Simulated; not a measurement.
# The vacancy V_C (site 1) in SiC (P6_3mc) at charge +2, part 2 of 2

Aim: the structure, spin and electronic states of V_C (site 1) in SiC (P6_3mc) with charge +2. The model is a cell of 108 host atoms with 1 C taken out.

Plane-wave PAW DFT, r2SCAN; relaxation and single points of a defect supercell at fixed charge in a uniform background.

So far: The structure; Relaxing the atoms, r2SCAN.

**3. Single point on the relaxed structure**

Level of this step: plane-wave PAW DFT, r2SCAN; single point of a charged defect supercell on the structure relaxed with r2SCAN; PAW set soft_1.

Defect states can disperse in a cell of this size, so the energy is taken again at a 2×2×2 shifted mesh, on the relaxed structure. This run also reports how far each state near the gap is spread.

The sampling is now a 2×2×2 shifted mesh.

The input, qp2.point/input.yaml:

```yaml
crystal:
  checkpoint: "../qp2.relax.run"
  host: checkpoint
total_charge: 2
basis:
  ecutwfc: 500
  xc_grid: 2
hamiltonian:
  xc: r2scan
  pseudopotentials: { kind: paw, paw: { folder: soft_1 } }
kpoints:
  mp_grid: { grid: [2, 2, 2], shift: [0.5, 0.5, 0.5] }
scf:
  occupations: { method: fermi_dirac, width: 0.01 }
  max_iter: 60
output:
  forces: true
  eigenvalues: true
  charged_corrections:
    epsilon: [7.09, 7.09, 7.35]
    static_epsilon: [10.43, 10.43, 10.95]
    defect_position: [0.555556, 0.444444, 0.541528]
  eigenstates: { localisation: true }
  populations: true
checkpoint:
  read: "../qp2.relax.run"
  write: "../qp2.point.run"
  compress: false
  write_wavefunctions: false
  write_every: 100000
```

On the command line:

```console
$ dft run input.yaml --threads 4 --pin off --max-ram 15073MiB --backend cpu --events-out ev --progress --plain --runs-dir out
```

Numbers of over 12 decimals in the logs are rounded to 6 here.

Output:

```text
[...]
crystal.checkpoint: the structure is that of <dir>, a `relax` run, at its step 5: its result, under r2scan at a charge of 2 e; 107 atoms read, 0 with a starting moment; crystal.structure_sha256 for this input is
[...]
Crystal: 107 atoms, lattice volume = 1116.095 Å³
Basis set: ecut = 500 eV, 28399 PW (Γ), exchange–correlation on 144×144×240 points (8 copies of the dense FFT grid, shifted against one another)
Bands: 320, of which v1, the nominal top of the filled ones, is band 213 counted from 1 (212 counted from 0)
Symmetry: 1 space group operations
[...]
k-points: 4 of 8 (time reversal used)
[...]
Stability of the state it starts from, as read at its close in the unpolarized treatment: not read negative (Ritz values of 1 − χ₀K, real part plus size of imaginary part, from 1.0 to 1.8, by its mixing steps under no symmetry)
[...]
SCF iter   6: F=-47897.258811 eV  HF=-47897.258811 eV  |F-HF|=4.10e-9  |Δ(HF+E_count)|=   8.94e-7  Δρ=2.92e-6  dr2=9.92e-8  dr2_τ=8.37e-9  ethr=2.35e-11  ⟨swp⟩=8.5  Hψ=6840  notcnv=0
SCF 1 converged in 6 iterations: F = -47897.258811 eV  dr2 = 9.92e-8
[...]
SCF converged after 6 iterations
Free energy (F): -47897.258811 eV
[...]
Internal energy: -47897.258811 eV  (E = F + TS)
E sigma→0 (E₀):  -47897.258811 eV
Fermi energy:    10.160615 eV
[...]
--- Forces (eV/Å), atoms counted from 1 ---
  atom   1  Si     0.04885427    -0.02773095     0.03766132
  atom   2  Si    -0.04885207     0.04419332     0.01825320
  [... 8 atoms left out ...]
  atom  11  C      0.11342368    -0.01975202     0.08239364
  [... 11 atoms left out ...]
  atom  23  C     -0.10889201    -0.04380390    -0.03687853
  [... 21 atoms left out ...]
  atom  45  C     -0.00783360     0.08928021    -0.03577774
  [... 1 atom left out ...]
  atom  47  C     -0.01786452     0.06847112    -0.01249077
  [... 3 atoms left out ...]
  atom  51  Si     0.01033065     0.00173921     0.13192464
  [... 1 atom left out ...]
  atom  53  Si    -0.02271698     0.04894800    -0.01218883
  [... 3 atoms left out ...]
  atom  57  C     -0.00850922    -0.00274419    -0.05704369
  [... 30 atoms left out ...]
  atom  88  Si     0.11523074    -0.06613459    -0.02687756
  [... 5 atoms left out ...]
  atom  94  C     -0.07040952    -0.03089007    -0.01999186
  [... 5 atoms left out ...]
  atom 100  Si    -0.04076142    -0.00821796    -0.01166808
  [... 7 atoms left out ...]
  max |Σ_I F_I| component: 6.54e-2 eV/Å
[...]
F Makov-Payne    = n/a  (the rows are of the electrons' constant alone; dft place-levels tells what screens the charge)
[...]
--- Band table (eV) ---
[...]
[... further k-points left out ...]
--- Löwdin populations: 107 sites ---
  site symbol       q [e]
     0     Si      2.9180
     1     Si      2.9188
  [... 8 atoms left out ...]
    10      C      4.9451
  [... 11 atoms left out ...]
    22      C      4.9376
  [... 21 atoms left out ...]
    44      C      4.9413
  [... 1 atom left out ...]
    46      C      4.9366
  [... 3 atoms left out ...]
    50     Si      3.0677
  [... 1 atom left out ...]
    52     Si      3.0927
  [... 3 atoms left out ...]
    56      C      4.9414
  [... 30 atoms left out ...]
    87     Si      3.1221
  [... 5 atoms left out ...]
    93      C      4.9365
  [... 5 atoms left out ...]
    99     Si      3.0919
  [... 7 atoms left out ...]
  spilling = 0.010123 (of n_electrons = 426.000000)
```

The job ended after 2.7 min (4 threads of Arm Neoverse V2, shared host; peak memory 7.9 GiB; 11 min of CPU time).

Under r2SCAN at a 2×2×2 shifted mesh the largest force component on this structure is 0.21 eV/Å, so it isn't at rest in these settings.

States next to the filling edge at the first k-point, on the run's own zero (eigenstates.tsv). The participation number counts the atoms that a state is spread over, of 107; bands count from 0.

```tsv
spin	band	energy (eV)	occupation	participation	largest share on	share
both	207	8.626	2.00	67.1	C59	0.03
both	208	8.700	2.00	62.8	C58	0.04
both	209	8.795	2.00	68.1	C105	0.03
both	210	8.870	2.00	65.2	C24	0.04
both	211	8.937	2.00	60.1	C71	0.04
both	212	9.076	2.00	59.9	C36	0.03
both	213	10.980	0.00	9.8	Si53	0.21
both	214	11.442	0.00	15.0	Si88	0.14
both	215	11.489	0.00	11.1	Si51	0.24
both	216	12.262	0.00	82.8	Si51	0.03
both	217	12.309	0.00	96.3	Si88	0.03
```

Under r2SCAN at the first k-point of a 2×2×2 shifted mesh, the highest filled state is spread over 60 of 107 atoms, and the lowest empty one, 1.90 eV above it, is spread over 10 of 107 atoms.

Löwdin populations of the atoms near the centre, and their excess over far atoms of the same element, which can also hold differences between inequivalent host sites (the log counts sites from 0):

```tsv
atom	distance from the centre (Å)	electrons	excess
Si88	1.97	3.122	0.193
Si53	2.01	3.093	0.164
Si100	2.02	3.092	0.163
Si51	2.04	3.068	0.139
C47	3.06	4.937	-0.030
C94	3.06	4.937	-0.030
C57	3.07	4.941	-0.025
C23	3.07	4.938	-0.029
```

From the caveats of place-levels on the r2SCAN run of this state at a 2×2×2 shifted mesh, each cut to its opening words:

- charge +2: it parts from the run at its places by a charge that spreads by about 1.7 Å along one vector (1.4 Å or more is wide), by its potential at epsilon [7.09, 7.09, [...]

**4. What came out**

| Quantity | Value |
| --- | --- |
| charge | +2 |
| total moment | none, the run has no spin polarisation |
| energy gained in the first finished relaxation of this state as set up | 4.05 eV, from the randomly displaced start |
| largest displacement from the ideal sites | 0.15 Å |
| atoms nearest to the centre | Si 1.97, Si 2.01, Si 2.02, Si 2.04, C 3.06, C 3.06, C 3.07, C 3.07, C 3.07, C 3.07, C 3.07, C 3.07, C 3.07, C 3.08 Å |
| highest filled state at the first k-point | spread over 60 of 107 atoms |
| lowest empty state at the first k-point | 1.90 eV above it, spread over 10 of 107 atoms |

**Reading.** At charge +2 the cell relaxes by 4.05 eV from its start (a figure that depends in part on that start) in its first finished relaxation; after the last one (r2SCAN) atoms stand up to 0.15 Å from the ideal sites; at the first k-point the highest filled state is spread over 60 of 107 atoms and the lowest empty one lies 1.90 eV above it. place-levels (r2SCAN) holds charge +2 at 0 μB (lowest) and 2 μB (1.64 eV over the lowest), and puts (+2/+1) at 1.24 eV above the valence top, with a gap of 2.37 eV. The energy fell by 4.047 eV from the randomly displaced start; against the sites as typed, Si51 ends farthest off, by 0.15 Å, once the mean shift is taken out. Against a neutral run at the same places, place-levels reads the difference in charge as wide (1.67 Å where it is widest against the cell, wide from 1.39 Å); the carrier so read can be that of either run. What this leaves open: r2SCAN makes the gap too small and tends to spread out bound carriers; force components of up to 0.21 eV/Å remain in a run at the final settings.

[Logs are printed without paths, hosts, clocks, repeated set-up lines and the standing remarks that a program may print on its own settings, such as how far it seeks lower states.]

[Hosts, paths, dates, database ids (printed as entryN), source tags and the programs' standing remarks are cut or masked in the printed files.]

[A defect's name tells the site on which it was built; relaxed atoms can leave that site.]

[For some hosts the program warned that the k-mesh of the response run may be too coarse for force constants and the static dielectric constant; such warnings are not shown here.]
